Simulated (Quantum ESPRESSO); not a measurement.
# ZnSe (Stilleite): functionals and potentials for phonons, part 3 of 6

Aim: how far do the phonons of ZnSe (Stilleite) hang on the functional and the potentials?

Quantum ESPRESSO 7.5; DFT LDA, scalar-relativistic, plane waves, PseudoDojo norm-conserving pseudopotentials.

So far, highest optical zone-centre mode (no LO-TO term) (cm⁻¹): step 6 (modes with the sum rule) 219.

## Step 9: Ground state, PBE, PseudoDojo NC

Level of this step: DFT PBE, scalar-relativistic, plane waves, PseudoDojo norm-conserving pseudopotentials (Quantum ESPRESSO).

Contents of scf.in:

```
 &control
    calculation='scf',
    prefix='x',
    outdir='./tmp',
    pseudo_dir='./pseudo',
    tprnfor=.true.,
    tstress=.true.,
 /
 &system
    ibrav=0,
    nat=2,
    ntyp=2,
    ecutwfc=86.0,
    occupations='fixed',
    nbnd=20,
 /
 &electrons
    conv_thr=1.0d-12,
    mixing_beta=0.7,
    electron_maxstep=100,
 /
ATOMIC_SPECIES
 Zn     65.3800  Zn.upf
 Se     78.9710  Se.upf
CELL_PARAMETERS angstrom
    -2.864482450    0.000000000    2.864482450
     0.000000000    2.864482450    2.864482450
    -2.864482450    2.864482450    0.000000000
ATOMIC_POSITIONS crystal
 Zn     0.000000000   0.000000000   0.000000000
 Se     0.250000000   0.250000000   0.250000000
K_POINTS automatic
 8 8 8 0 0 0
```

Started as:

```console
$ OMP_NUM_THREADS=1 mpirun -n 4 pw.x -nk 4 -in scf.in > scf.out
```

The program printed:

```text
[banners, grids, parts of the stress and lines that vanish by symmetry left out]
[banner, memory and clock lines left out]
Program PWSCF v.7.5

[...]
kinetic-energy cutoff     =      86.0000  Ry
     charge density cutoff     =     344.0000  Ry
     scf convergence threshold =      1.0E-12
[...]
Exchange-correlation= PBE
                           (   1   4   3   4   0   0   0)
[...]
24 Sym. Ops. (no inversion) found
[...]
number of k points=    29
[...]
End of self-consistent calculation
[...]
highest occupied, lowest unoccupied level (ev):     7.8966    9.0583
!    total energy              =    -660.66069662 Ry
[...]
convergence has been achieved in  11 iterations
[...]
atom    1 type  1   force =    -0.00000000    0.00000000   -0.00000000
     atom    2 type  2   force =     0.00000000   -0.00000000    0.00000000
     Total force =     0.000000     Total SCF correction =     0.000000
[...]
total   stress  (Ry/bohr**3)                   (kbar)     P=        0.04
[...]
XML data file, charge density, pseudopotentials, collected wavefunctions
```

Run time: 16 s. Hardware: 4 MPI ranks of Arm Neoverse V1, shared host.

## Step 10: Zone-centre response, PBE, PseudoDojo NC

It starts from a fresh copy of the ground state of step 9.

Contents of ph.in:

```
phonons
 &inputph
    prefix='x',
    outdir='./tmp',
    fildyn='g.dyn',
    tr2_ph=1.0d-18,
    epsil=.true.,
 /
0.000000000000 0.000000000000 0.000000000000
```

Started as:

```console
$ OMP_NUM_THREADS=1 mpirun -n 4 ph.x -nk 4 -in ph.in > ph.out
```

The program printed:

```text
[banners, grids, parts of the stress and lines that vanish by symmetry left out]
[banner, memory and clock lines left out]
Program PHONON v.7.5

[...]
Exchange-correlation= PBE
                           (   1   4   3   4   0   0   0)
[...]
kinetic-energy cut-off    =      86.0000  Ry
     charge density cut-off    =     344.0000  Ry
     convergence threshold     =      1.0E-18
[...]
Exchange-correlation= PBE
                           (   1   4   3   4   0   0   0)
[...]
q = (   0.0000000   0.0000000   0.0000000 )
     25 Sym.Ops. (with q -> -q+G )
     G cutoff =  510.6446  (  34327 G-vectors)     FFT grid: ( 45, 45, 45)
     number of k points=    29
[...]
Mode symmetry, T_d (-43m)  point group:
[...]
Dielectric constant
[...]
End of electric fields calculation
          Dielectric constant in cartesian axis
          (       8.187319389      -0.000000000      -0.000000000 )
[...]
Ey  (       -0.00000        2.11150       -0.00000 )
      Ez  (       -0.00000       -0.00000        2.11150 )
           atom    2  Se    Mean Z*:       -2.15366
      Ex  (       -2.15366        0.00000        0.00000 )
      Ey  (        0.00000       -2.15366       -0.00000 )
      Ez  (        0.00000       -0.00000       -2.15366 )
          Effective charges Sum: Mean:       -0.04216
[...]
Effective charges (d Force / dE) in cartesian axis with asr applied:
           atom    1  Zn    Mean Z*:        2.13258
[...]
atom    2  Se    Mean Z*:       -2.13258
[...]
q = (    0.000000000   0.000000000   0.000000000 )
[...]
freq (    1) =       0.105630 [THz] =       3.523435 [cm-1]
     freq (    2) =       0.105630 [THz] =       3.523435 [cm-1]
     freq (    3) =       0.105630 [THz] =       3.523435 [cm-1]
     freq (    4) =       5.869414 [THz] =     195.782577 [cm-1]
     freq (    5) =       5.869414 [THz] =     195.782577 [cm-1]
     freq (    6) =       5.869414 [THz] =     195.782577 [cm-1]
[...]
Mode symmetry, T_d (-43m)  point group:
     freq (   1-   3) =          3.5  [cm-1]   --> T_2  G_15 P_4   I+R
     freq (   4-   6) =        195.8  [cm-1]   --> T_2  G_15 P_4   I+R
```

The job ended after 8.7 min (4 MPI ranks; 35 min of CPU time).

Numbers from this step:

* miss of the charge sum rule: 0.04216 e
* largest acoustic frequency at the zone centre before the sum rule: 3.52 cm⁻¹
* highest optical zone-centre mode (no LO-TO term): 195.8 cm⁻¹
* lowest optical zone-centre mode: 195.8 cm⁻¹
* mean high-frequency dielectric constant: 8.187
* largest Born charge in size (third of the trace): 2.154 e

Born charge (rows field, columns displacement), before the sum rule (e), principal values of the symmetric part by kind of site:

| atom | atoms with these values | low | middle | high | mean |
| --- | --- | --- | --- | --- | --- |
| Zn1 | 1 | 2.11 | 2.11 | 2.11 | 2.11 |
| Se2 | 1 | -2.15 | -2.15 | -2.15 | -2.15 |

In full for Se2:

```
-2.15  0.00  0.00
 0.00 -2.15  0.00
 0.00  0.00 -2.15
```

The acoustic modes at Γ come out as far as 3.5 cm⁻¹ from zero, where they should vanish, a small numerical error; the Born charges miss their sum rule by 0.042 e, which is fair.

## Step 11: Zone-centre analysis, PBE, PseudoDojo NC

Contents of dynmat.in:

```
 &input
    fildyn='g.dyn',
    asr='simple',
    fileig='dynmat.eig',
    lperm=.true.,
 /
```

Started as:

```console
$ dynmat.x -in dynmat.in > dynmat.out
```

The program printed:

```text
[banners, grids, parts of the stress and lines that vanish by symmetry left out]
[banner, memory and clock lines left out]
Program DYNMAT v.7.5

     Reading Dynamical Matrix from file g.dyn
     ...Force constants read
     ...epsilon and Z* read
     A direction for q was not specified:TO-LO splitting will be absent

     Polarizability (A^3 units)
     multiply by 0.294484 for Clausius-Mossotti correction
        26.885962   -0.000000   -0.000000
        -0.000000   26.885962    0.000000
[...]
IR activities are in (D/A)^2/amu units

# mode   [cm-1]    [THz]      IR
    1      0.00    0.0000    0.0000
    2      0.00    0.0000    0.0000
    3      0.00    0.0000    0.0000
    4    195.76    5.8686    2.9335
    5    195.76    5.8686    2.9335
    6    195.76    5.8686    2.9335

Electronic dielectric permittivity tensor (relative, adimensional)
[...]
... with zone-center polar mode contributions
[...]
0.000000   11.660611    0.000000
         0.000000    0.000000   11.660611
```

Wall time 0.45 s (1 thread).

Numbers from this step:

```
mean static dielectric constant : 11.66
```

Unit eigenvectors of the mass-weighted matrix after the sum rule; no LO-TO term. Modes at Γ, with each element's share of the kinetic energy:

| mode | frequency (cm⁻¹) | symmetry | Zn % | Se % |
| --- | --- | --- | --- | --- |
| 1 | 0.0 | acoustic | 45 | 55 |
| 2 | 0.0 | acoustic | 45 | 55 |
| 3 | 0.0 | acoustic | 45 | 55 |
| 4 | 195.8 | T2 | 55 | 45 |
| 5 | 195.8 | T2 | 55 | 45 |
| 6 | 195.8 | T2 | 55 | 45 |

With PBE and PseudoDojo NC the highest optical mode lies at 196 cm⁻¹, -10.7 % from the first level, in a cell 9.0 % larger.

## Step 12: Check by a frozen phonon, PBE, PseudoDojo NC

The atoms are moved along one mode, by 0.015 Å at most in any Cartesian component, and the restoring forces give its frequency without the response code: a check of the response kernel of this functional.

Contents of frozen.in:

```
 &control
    calculation='scf',
    prefix='x',
    outdir='./tmp',
    pseudo_dir='./pseudo',
    tprnfor=.true.,
 /
 &system
    ibrav=0,
    nat=2,
    ntyp=2,
    ecutwfc=86.0,
    occupations='fixed',
    nbnd=20,
 /
 &electrons
    conv_thr=1.0d-11,
    mixing_beta=0.7,
    electron_maxstep=100,
 /
ATOMIC_SPECIES
 Zn     65.3800  Zn.upf
 Se     78.9710  Se.upf
CELL_PARAMETERS angstrom
    -2.864482450    0.000000000    2.864482450
     0.000000000    2.864482450    2.864482450
    -2.864482450    2.864482450    0.000000000
ATOMIC_POSITIONS crystal
 Zn    -0.002618274   0.002618274  -0.002618274
 Se     0.252167813   0.247832187   0.252167813
K_POINTS automatic
 8 8 8 0 0 0
```

Started as:

```console
$ OMP_NUM_THREADS=1 mpirun -n 4 pw.x -nk 4 -in frozen.in > frozen.out
```

The program printed:

```text
[banners, grids, parts of the stress and lines that vanish by symmetry left out]
[banner, memory and clock lines left out]
Program PWSCF v.7.5

     Message from routine setup:
     using ibrav=0 with symmetry is DISCOURAGED, use correct ibrav instead

     G-vector sticks info

     bravais-lattice index     =            0
     lattice parameter (alat)  =       7.6553  a.u.
     unit-cell volume          =     317.2233 (a.u.)^3
     number of atoms/cell      =            2
     number of atomic types    =            2
     number of electrons       =        36.00
     number of Kohn-Sham states=           20
     kinetic-energy cutoff     =      86.0000  Ry
     charge density cutoff     =     344.0000  Ry
     scf convergence threshold =      1.0E-11
     mixing beta               =       0.7000
     number of iterations used =            8  plain     mixing
     Exchange-correlation= PBE
                           (   1   4   3   4   0   0   0)

     celldm(1)=   7.655262  celldm(2)=   0.000000  celldm(3)=   0.000000
     celldm(4)=   0.000000  celldm(5)=   0.000000  celldm(6)=   0.000000

     crystal axes: (cart. coord. in units of alat)
               a(1) = (  -0.707107   0.000000   0.707107 )
               a(2) = (   0.000000   0.707107   0.707107 )
               a(3) = (  -0.707107   0.707107   0.000000 )

     reciprocal axes: (cart. coord. in units 2 pi/alat)
               b(1) = ( -0.707107 -0.707107  0.707107 )
               b(2) = (  0.707107  0.707107  0.707107 )
               b(3) = ( -0.707107  0.707107 -0.707107 )

     PseudoPot. # 1 for Zn read from file:
     ./pseudo/Zn.upf
     Pseudo is Norm-conserving + core correction, Zval = 20.0
     Using radial grid of 1326 points,  6 beta functions with:
                l(1) =   0
                l(2) =   0
                l(3) =   1
                l(4) =   1
                l(5) =   2
                l(6) =   2

     PseudoPot. # 2 for Se read from file:
     ./pseudo/Se.upf
     Pseudo is Norm-conserving + core correction, Zval = 16.0
     Using radial grid of 1214 points,  6 beta functions with:
                l(1) =   0
                l(2) =   0
                l(3) =   1
                l(4) =   1
                l(5) =   2
                l(6) =   2

     atomic species   valence    mass     pseudopotential
     Zn               20.00    65.38000     Zn( 1.00)
     Se               16.00    78.97100     Se( 1.00)

      4 Sym. Ops. (no inversion) found

   Cartesian axes

     site n.     atom                  positions (alat units)
         1        Zn     tau(   1) = (   0.0037028  -0.0000000  -0.0000000  )
         2        Se     tau(   2) = (  -0.3566191   0.3535534   0.3535534  )

     number of k points=    95
                       cart. coord. in units 2pi/alat
        k(    1) = (   0.0000000   0.0000000   0.0000000), wk =   0.0039062
        k(    2) = (  -0.0883883   0.0883883  -0.0883883), wk =   0.0156250
        k(    3) = (  -0.1767767   0.1767767  -0.1767767), wk =   0.0156250
        [... further k-points left out ...]

     Dense  grid:    34327 G-vectors     FFT dimensions: (  45,  45,  45)

     Initial potential from superposition of free atoms

     starting charge      35.9998, renormalised to      36.0000
     Starting wfcs are   19 randomized atomic wfcs +    1 random wfcs

     per-process dynamical memory:    58.2 Mb

     Self-consistent Calculation

     iteration #  1     ecut=    86.00 Ry     beta= 0.70
     Davidson diagonalization with overlap
     ethr =  1.00E-02,  avg # of iterations =  4.5

     Threshold (ethr) on eigenvalues was too large:
     Diagonalizing with lowered threshold

     Davidson diagonalization with overlap
     ethr =  1.97E-04,  avg # of iterations =  2.6

     total energy              =    -660.63440944 Ry
     estimated scf accuracy    <       0.06906390 Ry

     iteration #  2     ecut=    86.00 Ry     beta= 0.70
     Davidson diagonalization with overlap
     ethr =  1.92E-04,  avg # of iterations =  2.1

     total energy              =    -660.65353945 Ry
     estimated scf accuracy    <       0.03129250 Ry

     iteration #  3     ecut=    86.00 Ry     beta= 0.70
     Davidson diagonalization with overlap
     ethr =  8.69E-05,  avg # of iterations =  2.0

     total energy              =    -660.66048778 Ry
     estimated scf accuracy    <       0.00041135 Ry

     iteration #  4     ecut=    86.00 Ry     beta= 0.70
     Davidson diagonalization with overlap
     ethr =  1.14E-06,  avg # of iterations =  4.4

     total energy              =    -660.66055196 Ry
     estimated scf accuracy    <       0.00004079 Ry

     iteration #  5     ecut=    86.00 Ry     beta= 0.70
     Davidson diagonalization with overlap
     ethr =  1.13E-07,  avg # of iterations =  2.0

     total energy              =    -660.66055673 Ry
     estimated scf accuracy    <       0.00000143 Ry

     iteration #  6     ecut=    86.00 Ry     beta= 0.70
     Davidson diagonalization with overlap
     ethr =  3.98E-09,  avg # of iterations =  3.0

     total energy              =    -660.66055730 Ry
     estimated scf accuracy    <       0.00000019 Ry

     iteration #  7     ecut=    86.00 Ry     beta= 0.70
     Davidson diagonalization with overlap
     ethr =  5.28E-10,  avg # of iterations =  2.1

     total energy              =    -660.66055735 Ry
     estimated scf accuracy    <          3.1E-09 Ry

     iteration #  8     ecut=    86.00 Ry     beta= 0.70
     Davidson diagonalization with overlap
     ethr =  8.62E-12,  avg # of iterations =  3.1

     total energy              =    -660.66055735 Ry
     estimated scf accuracy    <          3.4E-09 Ry

     iteration #  9     ecut=    86.00 Ry     beta= 0.70
     Davidson diagonalization with overlap
     ethr =  8.62E-12,  avg # of iterations =  2.0

     total energy              =    -660.66055735 Ry
     estimated scf accuracy    <          3.0E-10 Ry

     iteration # 10     ecut=    86.00 Ry     beta= 0.70
     Davidson diagonalization with overlap
     ethr =  8.41E-13,  avg # of iterations =  2.0

     total energy              =    -660.66055735 Ry
     estimated scf accuracy    <          1.9E-11 Ry

     iteration # 11     ecut=    86.00 Ry     beta= 0.70
     Davidson diagonalization with overlap
     ethr =  1.00E-13,  avg # of iterations =  2.0

     End of self-consistent calculation

          k = 0.0000 0.0000 0.0000 (  4279 PWs)   bands (ev):

  -117.2739 -71.4327 -71.4322 -71.4316 -38.9540 -38.9528 -38.9463 -38.9462
   -38.9435  -5.1611   1.4506   1.4658   1.4814   1.8052   1.8056   7.8636
     7.8974   7.9268   9.0587  13.7224

          k =-0.0884 0.0884-0.0884 (  4282 PWs)   bands (ev):

  -117.2739 -71.4328 -71.4322 -71.4316 -38.9539 -38.9528 -38.9463 -38.9462
   -38.9435  -5.0662   1.4606   1.4804   1.4959   1.8039   1.8040   6.5795
     7.7385   7.7845  10.0582  13.6482

     [... levels at further k-points left out ...]

     highest occupied, lowest unoccupied level (ev):     7.9268    9.0587

!    total energy              =    -660.66055735 Ry
     estimated scf accuracy    <          8.9E-13 Ry

     The total energy is the sum of the following terms:
     one-electron contribution =    -494.48260530 Ry
     hartree contribution      =     252.40683368 Ry
     xc contribution           =     -93.37427740 Ry
     ewald contribution        =    -325.21050833 Ry

     convergence has been achieved in  11 iterations

     Forces acting on atoms (cartesian axes, Ry/au):

     atom    1 type  1   force =    -0.00537555    0.00000000   -0.00000000
     atom    2 type  2   force =     0.00537555   -0.00000000    0.00000000

     Total force =     0.007602     Total SCF correction =     0.000002

     XML data file, charge density, pseudopotentials, collected wavefunctions
```

The job ended after 45 s (4 MPI ranks).

This step gave:

```yaml
gap_on_the_k_mesh: 1.132 eV
frequency_from_the_forces: 195.8 cm⁻¹
frequency_from_linear_response: 195.8 cm⁻¹
```

The forces give 195.8 cm⁻¹ against 195.8 cm⁻¹ from linear response after the sum rule.

## Step 13: Relaxing the cell and atoms, PBE+D3(BJ), GBRV ultrasoft

The potential files change with the level, under the same file names as before.

This step: DFT PBE+D3(BJ), scalar-relativistic, plane waves, GBRV ultrasoft pseudopotentials (Quantum ESPRESSO 7.5).

Contents of relax.in:

```
 &control
    calculation='vc-relax',
    prefix='x',
    outdir='./tmp',
    pseudo_dir='./pseudo',
    tprnfor=.true.,
    tstress=.true.,
    forc_conv_thr=2.0d-05,
    etot_conv_thr=1.0d-07,
    nstep=40,
 /
 &system
    ibrav=0,
    nat=2,
    ntyp=2,
    ecutwfc=54,
    ecutrho=324.0,
    occupations='fixed',
    nbnd=15,
    vdw_corr='grimme-d3',
    dftd3_version=4,
    dftd3_threebody=.false.,
 /
 &electrons
    conv_thr=1.0d-11,
    mixing_beta=0.7,
    electron_maxstep=100,
 /
 &ions
 /
 &cell
    press_conv_thr=0.2,
 /
ATOMIC_SPECIES
 Zn     65.3800  Zn.upf
 Se     78.9710  Se.upf
CELL_PARAMETERS angstrom
    -2.783292649    0.000000000    2.783292649
     0.000000000    2.783292649    2.783292649
    -2.783292649    2.783292649    0.000000000
ATOMIC_POSITIONS crystal
 Zn     0.000000000   0.000000000   0.000000000
 Se     0.250000000   0.250000000   0.250000000
K_POINTS automatic
 8 8 8 0 0 0
```

Started as:

```console
$ OMP_NUM_THREADS=1 mpirun -n 4 pw.x -nk 4 -in relax.in > relax.out
```

The program printed:

```text
[banners, grids, parts of the stress and lines that vanish by symmetry left out]
[banner, memory and clock lines left out]
Program PWSCF v.7.5

[...]
kinetic-energy cutoff     =      54.0000  Ry
     charge density cutoff     =     324.0000  Ry
     scf convergence threshold =      1.0E-11
[...]
energy convergence thresh.=      1.0E-07
     force convergence thresh. =      2.0E-05
     press convergence thresh. =      2.0E-01
     Exchange-correlation= SLA  PW   PBE  PBE
                           (   1   4   3   4   0   0   0)
[...]
24 Sym. Ops. (no inversion) found
[...]
number of k points=    29
[...]
End of self-consistent calculation
[...]
highest occupied, lowest unoccupied level (ev):     7.0956    8.5986
!    total energy              =    -505.30633587 Ry
[...]
convergence has been achieved in  11 iterations
[...]
kinetic-energy cutoff     =      54.0000  Ry
     charge density cutoff     =     324.0000  Ry
     scf convergence threshold =      1.0E-13
[...]
press convergence thresh. =      2.0E-01
     Exchange-correlation= SLA  PW   PBE  PBE
                           (   1   4   3   4   0   0   0)
[...]
24 Sym. Ops. (no inversion) found
[...]
number of k points=    29
[...]
End of self-consistent calculation
[...]
highest occupied, lowest unoccupied level (ev):     6.4571    7.7708
!    total energy              =    -505.30798646 Ry
[...]
convergence has been achieved in  13 iterations
[...]
atom    1 type  1   force =    -0.00000000   -0.00000000    0.00000000
     atom    2 type  2   force =     0.00000000   -0.00000000    0.00000000
     Total force =     0.000000     Total SCF correction =     0.000000
[...]
total   stress  (Ry/bohr**3)                   (kbar)     P=        0.67
[...]
XML data file, charge density, pseudopotentials, collected wavefunctions
```

Run time: 44 s. Hardware: 4 MPI ranks.

The steps of the relaxation:

```csv
step,energy less that of the first step (eV),largest force (eV/Å),pressure (GPa),volume (Å³)
1,0.0000,0.0000,3.36,43.12
2,-0.0125,0.0000,2.04,43.87
3,-0.0195,0.0000,0.71,44.69
4,-0.0205,0.0000,0.03,45.14
5,-0.0205,0.0000,0.00,45.17
6,-0.0205,0.0000,0.00,45.17
7,-0.0225,0.0000,0.07,45.17
```

```csv
"conventional cell, symmetrised",before,after,change
a (Å),5.567,5.653,+1.6 %
b (Å),5.567,5.653,+1.6 %
c (Å),5.567,5.653,+1.6 %
volume (Å³/atom),21.56,22.58,+4.7 %
```

The relaxed structure:

```
Zn Se
1.0
    -2.82659    0.00000    2.82659
     0.00000    2.82659    2.82659
    -2.82659    2.82659    0.00000
Zn Se
1 1
Direct
  0.00000 0.00000 0.00000
  0.25000 0.25000 0.25000
```

Read from the output:

```
volume per atom   : 22.58 Å³
pressure          : 0.067 GPa
gap on the k-mesh : 1.314 eV
```

The volume changes by +4.7 % from the cell with which this run began.

(Part 3 of 6 ends here.)

[Host names and launcher messages were left out of these logs when they were recorded.]

[Logs are printed without paths, hosts, clocks, repeated set-up lines and the standing remarks that a program may print on its own settings, such as how far it seeks lower states.]

[Hosts, paths, dates, database ids (printed as entryN), source tags and the programs' standing remarks are cut or masked in the printed files.]
